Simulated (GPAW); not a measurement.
# GdAl2: parallel, opposed and spinless runs

Aim: find out whether GdAl2 carries moments, and which collinear order costs least.

Main program and level: GPAW 26.7.0; PBE with U = 6 eV on Gd f; plane waves with GPAW's PAW setups, scalar-relativistic.

Most raw output is cut from this account.

### Step 1. The starting structure

Symmetry: Fd-3m, No. 227, cubic system. The conventional cell has a = 7.884 Å, b = 7.884 Å, c = 7.884 Å, α = 90.00°, β = 90.00°, γ = 90.00°. Gd has 12 Al at 3.27 Å and 4 Gd at 3.41 Å nearest. Nearest to Al lie 6 Al at 2.79 Å and 6 Gd at 3.27 Å. Farther neighbours are not listed.

The cell comes from a database of computed structures and need not be the stable phase.

### Step 2. Start 1: ferro ++

Parallel moments need no larger cell; this start tests for a ferromagnetic state only. A Hubbard term is added for the open shell, at a value in common use.

order1.py reads:

```python
import json
import numpy as np
from ase import Atoms
from ase.parallel import paropen, parprint
from gpaw import GPAW

atoms = Atoms(['Gd', 'Gd', 'Al', 'Al', 'Al', 'Al'],
    cell=[[0.0, 3.94219391, 3.94219391],
         [3.94219391, 0.0, 3.94219391],
         [3.94219391, 3.94219391, 0.0]],
    scaled_positions=[[0.5, 0.5, 0.5],
         [0.75, 0.75, 0.75],
         [0.125, 0.125, 0.125],
         [0.625, 0.125, 0.125],
         [0.125, 0.625, 0.125],
         [0.125, 0.125, 0.625]],
    pbc=True,
    magmoms=[7.0, 7.0, 0.0, 0.0, 0.0, 0.0])
atoms.calc = GPAW(mode={'name': 'pw', 'ecut': 700},
    xc='PBE',
    kpts={'size': (8, 8, 8), 'gamma': True},
    occupations={'name': 'fermi-dirac', 'width': 0.05},
    convergence={'density': 1e-05, 'energy': 1e-05},
    maxiter=200,
    setups={'Gd': ':f,6.0'},
    symmetry={'tolerance': 1e-4},
    txt='order1.txt')
e = atoms.get_potential_energy(force_consistent=True)
res = {'free_energy': e, 'energy_sigma0': atoms.get_potential_energy(), 'fermi_energy': atoms.calc.get_fermi_level()}
res['moments'] = atoms.get_magnetic_moments().tolist()
res['total'] = atoms.get_magnetic_moment()
parprint('site moments (muB):', np.round(res['moments'], 3))
parprint(f"total moment: {res['total']:.3f} muB")
parprint(f'free energy: {e:.6f} eV')
atoms.calc.write('order1.gpw')
with paropen('results.json', 'w') as f:
    json.dump(res, f)
```

The run is started by

```console
> OMP_NUM_THREADS=1 mpirun -n 4 gpaw python order1.py > order1.log
```

Elapsed: 2.7 min, on 4 MPI ranks of Intel Xeon 6975P-C (Granite Rapids), shared host; peak memory 1.4 GiB.

Spin moment in the augmentation sphere by atom:

```tsv
atom	spin moment in the augmentation sphere (μB)
Gd1	7.07
Gd2	7.07
Al3	-0.02
Al4	-0.02
Al5	-0.02
Al6	-0.02
```

Read from the output:

```
magnetization : 14.94 μB
final state   : ferromagnetic
```

After 19 cycles the largest moment stands at 7.07 μB.

### Step 3. Start 2: antiferro +-

An opposed order shows whether the pairs that it reverses prefer unlike signs.

order2.py is the script of step 2 with these lines changed:

```diff
@@ -17,3 +17,3 @@
     pbc=True,
-    magmoms=[7.0, 7.0, 0.0, 0.0, 0.0, 0.0])
+    magmoms=[7.0, -7.0, 0.0, 0.0, 0.0, 0.0])
 atoms.calc = GPAW(mode={'name': 'pw', 'ecut': 700},
@@ -26,3 +26,3 @@
     symmetry={'tolerance': 1e-4},
-    txt='order1.txt')
+    txt='order2.txt')
 e = atoms.get_potential_energy(force_consistent=True)
@@ -34,3 +34,3 @@
 parprint(f'free energy: {e:.6f} eV')
-atoms.calc.write('order1.gpw')
+atoms.calc.write('order2.gpw')
 with paropen('results.json', 'w') as f:
```

The run is started by

```console
> OMP_NUM_THREADS=1 mpirun -n 4 gpaw python order2.py > order2.log
```

Run time: 2.1 min. Hardware: 4 MPI ranks; peak memory 1.4 GiB.

Spin moment in the augmentation sphere by atom:

```tsv
atom	spin moment in the augmentation sphere (μB)
Gd1	7.02
Gd2	-7.02
Al3	0.00
Al4	0.00
Al5	0.00
Al6	0.00
```

This step gave:

```yaml
magnetization: 0 μB
final_state: antiferromagnetic
```

It lies 38.2 meV a seeded atom over the first start, and its largest moment is 7.02 μB against 7.07 μB.

### Step 4. Run 3 (antiferro q=(0,1/2,1/2) +-+-)

Another pattern of signs weighs the neighbour shells otherwise.

The cell is doubled to 12 atoms to hold this order. Its mesh is chosen so that both cells sample the same points.

order3.py reads:

```python
import json
import numpy as np
from ase import Atoms
from ase.parallel import paropen, parprint
from gpaw import GPAW

atoms = Atoms(['Gd', 'Gd', 'Gd', 'Gd', 'Al', 'Al', 'Al', 'Al', 'Al', 'Al', 'Al', 'Al'],
    cell=[[0.0, 3.94219391, 3.94219391],
         [7.88438782, 0.0, 7.88438782],
         [7.88438782, 3.94219391, 3.94219391]],
    scaled_positions=[[0.5, 0.0, 0.5],
         [0.5, 0.5, 0.5],
         [0.75, 0.0, 0.75],
         [0.75, 0.5, 0.75],
         [0.125, 0.0, 0.125],
         [0.125, 0.5, 0.125],
         [0.625, 0.0, 0.125],
         [0.625, 0.5, 0.125],
         [0.125, 0.25, 0.125],
         [0.125, 0.75, 0.125],
         [0.125, 0.75, 0.625],
         [0.125, 0.25, 0.625]],
    pbc=True,
    magmoms=[7.0, -7.0, 7.0, -7.0, 0.0, 0.0, 0.0, 0.0, 0.0, 0.0, 0.0, 0.0])
atoms.calc = GPAW(mode={'name': 'pw', 'ecut': 700},
    xc='PBE',
    kpts={'size': (8, 4, 8), 'gamma': True},
    occupations={'name': 'fermi-dirac', 'width': 0.05},
    convergence={'density': 1e-05, 'energy': 1e-05},
    maxiter=200,
    setups={'Gd': ':f,6.0'},
    symmetry={'tolerance': 1e-4},
    txt='order3.txt')
e = atoms.get_potential_energy(force_consistent=True)
res = {'free_energy': e, 'energy_sigma0': atoms.get_potential_energy(), 'fermi_energy': atoms.calc.get_fermi_level()}
res['moments'] = atoms.get_magnetic_moments().tolist()
res['total'] = atoms.get_magnetic_moment()
parprint('site moments (muB):', np.round(res['moments'], 3))
parprint(f"total moment: {res['total']:.3f} muB")
parprint(f'free energy: {e:.6f} eV')
atoms.calc.write('order3.gpw')
with paropen('results.json', 'w') as f:
    json.dump(res, f)
```

The run is started by

```console
> OMP_NUM_THREADS=1 mpirun -n 4 gpaw python order3.py > order3.log
```

The job ended after 24 min (4 MPI ranks; peak memory 5.4 GiB).

The program warns that the cell vectors are strongly skewed. A reduced cell would be the safer input.

The run was cut off at its time limit.

The skewed cell forces a large grid; a reduced cell would run far faster.

### Step 5. Start 4: antiferro q=(0,0,1/2) +--+

This order needs a doubled cell of 12 atoms. Its mesh is chosen so that both cells sample the same points.

order4.py reads:

```python
import json
import numpy as np
from ase import Atoms
from ase.parallel import paropen, parprint
from gpaw import GPAW

atoms = Atoms(['Gd', 'Gd', 'Gd', 'Gd', 'Al', 'Al', 'Al', 'Al', 'Al', 'Al', 'Al', 'Al'],
    cell=[[0.0, 3.94219391, 3.94219391],
         [3.94219391, 0.0, 3.94219391],
         [7.88438782, 7.88438782, 0.0]],
    scaled_positions=[[0.5, 0.5, 0.25],
         [0.5, 0.5, 0.75],
         [0.75, 0.75, 0.375],
         [0.75, 0.75, 0.875],
         [0.125, 0.125, 0.0625],
         [0.125, 0.125, 0.5625],
         [0.625, 0.125, 0.0625],
         [0.625, 0.125, 0.5625],
         [0.125, 0.625, 0.0625],
         [0.125, 0.625, 0.5625],
         [0.125, 0.125, 0.3125],
         [0.125, 0.125, 0.8125]],
    pbc=True,
    magmoms=[7.0, -7.0, -7.0, 7.0, 0.0, 0.0, 0.0, 0.0, 0.0, 0.0, 0.0, 0.0])
atoms.calc = GPAW(mode={'name': 'pw', 'ecut': 700},
    xc='PBE',
    kpts={'size': (8, 8, 4), 'gamma': True},
    occupations={'name': 'fermi-dirac', 'width': 0.05},
    convergence={'density': 1e-05, 'energy': 1e-05},
    maxiter=200,
    setups={'Gd': ':f,6.0'},
    symmetry={'tolerance': 1e-4},
    txt='order4.txt')
e = atoms.get_potential_energy(force_consistent=True)
res = {'free_energy': e, 'energy_sigma0': atoms.get_potential_energy(), 'fermi_energy': atoms.calc.get_fermi_level()}
res['moments'] = atoms.get_magnetic_moments().tolist()
res['total'] = atoms.get_magnetic_moment()
parprint('site moments (muB):', np.round(res['moments'], 3))
parprint(f"total moment: {res['total']:.3f} muB")
parprint(f'free energy: {e:.6f} eV')
atoms.calc.write('order4.gpw')
with paropen('results.json', 'w') as f:
    json.dump(res, f)
```

The run is started by

```console
> OMP_NUM_THREADS=1 mpirun -n 4 gpaw python order4.py > order4.log
```

The job ended after 24 min (4 MPI ranks; peak memory 3.6 GiB; 1.6 h of CPU time).

This step gave:

```yaml
magnetization: 0 μB
final_state: antiferromagnetic
largest_moment: 7.014 μB
```

It lies 41.9 meV a seeded atom over the first start, and its largest moment is 7.01 μB against 7.07 μB.

### Step 6. Order 5, typed as antiferro q=(0,0,1/2) +-+-

The cell is doubled to 12 atoms to hold this order. Its mesh is chosen so that both cells sample the same points.

order5.py is the script of step 5 with these lines changed:

```diff
@@ -23,3 +23,3 @@
     pbc=True,
-    magmoms=[7.0, -7.0, -7.0, 7.0, 0.0, 0.0, 0.0, 0.0, 0.0, 0.0, 0.0, 0.0])
+    magmoms=[7.0, -7.0, 7.0, -7.0, 0.0, 0.0, 0.0, 0.0, 0.0, 0.0, 0.0, 0.0])
 atoms.calc = GPAW(mode={'name': 'pw', 'ecut': 700},
@@ -32,3 +32,3 @@
     symmetry={'tolerance': 1e-4},
-    txt='order4.txt')
+    txt='order5.txt')
 e = atoms.get_potential_energy(force_consistent=True)
@@ -40,3 +40,3 @@
 parprint(f'free energy: {e:.6f} eV')
-atoms.calc.write('order4.gpw')
+atoms.calc.write('order5.gpw')
 with paropen('results.json', 'w') as f:
```

The run is started by

```console
> OMP_NUM_THREADS=1 mpirun -n 4 gpaw python order5.py > order5.log
```

Run time: 24 min. Hardware: 4 MPI ranks; peak memory 3.6 GiB; 1.6 h of CPU time.

Read from the output:

* magnetization: 0 μB
* final state: antiferromagnetic
* largest moment: 7.057 μB

It lies 16.5 meV a seeded atom over the first start, and its largest moment is 7.06 μB against 7.07 μB.

### Step 7. Order 6, typed as no spin polarisation

A run without seeds gives the energy of the state without moments.

nospin.py reads:

```python
import json
import numpy as np
from ase import Atoms
from ase.parallel import paropen, parprint
from gpaw import GPAW

atoms = Atoms(['Gd', 'Gd', 'Al', 'Al', 'Al', 'Al'],
    cell=[[0.0, 3.94219391, 3.94219391],
         [3.94219391, 0.0, 3.94219391],
         [3.94219391, 3.94219391, 0.0]],
    scaled_positions=[[0.5, 0.5, 0.5],
         [0.75, 0.75, 0.75],
         [0.125, 0.125, 0.125],
         [0.625, 0.125, 0.125],
         [0.125, 0.625, 0.125],
         [0.125, 0.125, 0.625]],
    pbc=True)
atoms.calc = GPAW(mode={'name': 'pw', 'ecut': 700},
    xc='PBE',
    kpts={'size': (8, 8, 8), 'gamma': True},
    occupations={'name': 'fermi-dirac', 'width': 0.05},
    convergence={'density': 1e-05, 'energy': 1e-05},
    maxiter=200,
    setups={'Gd': ':f,6.0'},
    symmetry={'tolerance': 1e-4},
    txt='nospin.txt')
e = atoms.get_potential_energy(force_consistent=True)
res = {'free_energy': e, 'energy_sigma0': atoms.get_potential_energy(), 'fermi_energy': atoms.calc.get_fermi_level()}
parprint(f'free energy: {e:.6f} eV')
atoms.calc.write('nospin.gpw')
with paropen('results.json', 'w') as f:
    json.dump(res, f)
```

The run is started by

```console
> OMP_NUM_THREADS=1 mpirun -n 4 gpaw python nospin.py > nospin.log
```

Elapsed: 91 s, on 4 MPI ranks; peak memory 1.1 GiB; 6.1 min of CPU time.

Read from the output:

```
final state : non-magnetic (no spin polarisation)
```

It lies 11751 meV a seeded atom over the first start.

### Step 8. Energies of the orders

These are free energies at a smearing of 0.05 eV, so its entropy term is in the differences. They are divided by the number of seeded atoms, so that cells of unlike size compare. Wavevectors q in the names are fractions of the reciprocal vectors of the first run's cell.

Orders:

```tsv
start	final state	typed order kept	energy over the lowest (meV a seeded atom)	largest site moment (μB)	net moment (μB a primitive cell)	mesh matched	CPU time (s)
ferro ++	ferromagnetic	yes	0	7.067	14.94	yes	637.8
antiferro +-	antiferromagnetic	yes	38.17	7.018	0	yes	512.2
antiferro q=(0,0,1/2) +--+	antiferromagnetic	yes	41.9	7.014	0	yes	5681
antiferro q=(0,0,1/2) +-+-	antiferromagnetic	yes	16.52	7.057	0	yes	5847
no spin polarisation	non-magnetic	-	11751	0	0	yes	364.1
```

### Step 9. What came out

- lowest state found: ferromagnetic (typed ferro ++)
- largest site moment: 7.07 μB
- next state: antiferromagnetic, 16.5 meV a seeded atom higher
- run without spin seeds, over the lowest: 11751 meV a seeded atom

**Reading.** The lowest state found is ferromagnetic, reached from the start ferro ++, with moments up to 7.07 μB. The next state costs 17 meV a seeded atom. 1 start gave no converged result and is missing from the ranking; a lower order may hide there. Under a U a spinless open shell is left with part-filled orbitals, which the U penalises, so its energy is no clean measure of what the moments gain. Only 6 starts are shown; other collinear patterns, canted and longer-period orders are not. The f shell is half filled, so the spin-only picture is fair.

[Logs and program files are shortened in this print: banners, set-up blocks, solver, clock and traceback lines can be left out without a mark of their own.]

[Logs are printed without paths, hosts, clocks, repeated set-up lines and the standing remarks that a program may print on its own settings, such as how far it seeks lower states.]

[Hosts, paths, dates, database ids (printed as entryN), source tags and the programs' standing remarks are cut or masked in the printed files.]

[Where a cell is said to come from a database of computed structures, the database is the Materials Project.]
